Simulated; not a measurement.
## Magnetic state of GdAlNi4 from several starts: cost of one run

PBEsol with U = 6 eV on Gd f; plane-wave spin-polarised DFT, collinear, default PAW files, self-consistent single point. The cell holds 12 atoms.

The cell is doubled to 12 atoms to hold this order.

The input, input.yaml:

```yaml
crystal:
  lattice:
    - [4.997216593, -8.390147215, 0.0]
    - [4.997216593, 0.0, 0.0]
    - [0.0, 0.0, 3.98583324]
  atoms:
    - { symbol: Gd, position: [0.0, 0.5, 0.0], spin: 7.0 }
    - { symbol: Gd, position: [0.5, 0.5, 0.0], spin: -7.0 }
    - { symbol: Al, position: [0.0, 0.0, 0.5] }
[... 3 atom lines left out ...]
    - { symbol: Ni, position: [0.33168371, 0.16831629, 0.0], spin: 1.0 }
    - { symbol: Ni, position: [0.83168371, 0.16831629, 0.0], spin: -1.0 }
    - { symbol: Ni, position: [0.75, 0.5, 0.5], spin: 1.0 }
    - { symbol: Ni, position: [0.25, 0.5, 0.5], spin: -1.0 }
    - { symbol: Ni, position: [0.25, 0.0, 0.5], spin: -1.0 }
    - { symbol: Ni, position: [0.75, 0.0, 0.5], spin: 1.0 }
magnetization:
  spin_polarized: true
kpoints:
  mp_grid: { grid: [5, 10, 12] }
hamiltonian:
  xc: pbesol
  hubbard:
    sites: [{ species: Gd, l: f, u_eff: 6.0 }]
    projectors: ortho-atomic
scf:
  occupations: { method: fermi_dirac, width: 0.1 }
  lower_state_search: "off"
checkpoint:
  write: ground.run
  compress: false
  write_wavefunctions: false
  write_every: 100000
```

Run with:

```
dft run input.yaml --threads 4 --pin off --max-ram 8192MiB --backend cpu --events-out ev --progress --plain --runs-dir out
```

The cutoff in use is 420 eV. For reference, a run of the same kind (6 atoms, 217 k-points, 63 bands, 1,667 plane waves and two spins; 20 SCF cycles) took 69 s and 1.9 GiB on the same hardware.

**Question.** How long does this run take on 4 threads of Arm Neoverse V2, shared host, and how much memory does it need?

A cutoff of 420 eV is a sphere of radius 10.5 Å⁻¹, so a cell of 167 Å³ holds about V·G³/6π² = 3,266 plane waves. Symmetry cuts the 5×10×12 mesh from 600 to 126 points. The run has 126 k-points, 125 bands, 3,289 plane waves and two spins. Taking the work of a cycle as k-points × spins × bands × plane waves, that is 2.3 times the reference, or 2.6 min at the reference's 20 cycles. The run needed 21 SCF cycles, which makes it about 2.7 min. One copy of the wavefunctions takes 1.5 GiB at 16 bytes a coefficient, against 0.68 GiB in the reference; grids, projectors and work arrays come on top. Measured: about 2.4 min, with a peak of 3.6 GiB. The estimate holds within 25 %.

[Logs and program files are shortened in this print: banners, set-up blocks, solver, clock and traceback lines can be left out without a mark of their own.]

[Logs are printed without paths, hosts, clocks, repeated set-up lines and the standing remarks that a program may print on its own settings, such as how far it seeks lower states.]

[Hosts, paths, dates, database ids (printed as entryN), source tags and the programs' standing remarks are cut or masked in the printed files.]

[Where a cell is said to come from a database of computed structures, the database is the Materials Project.]
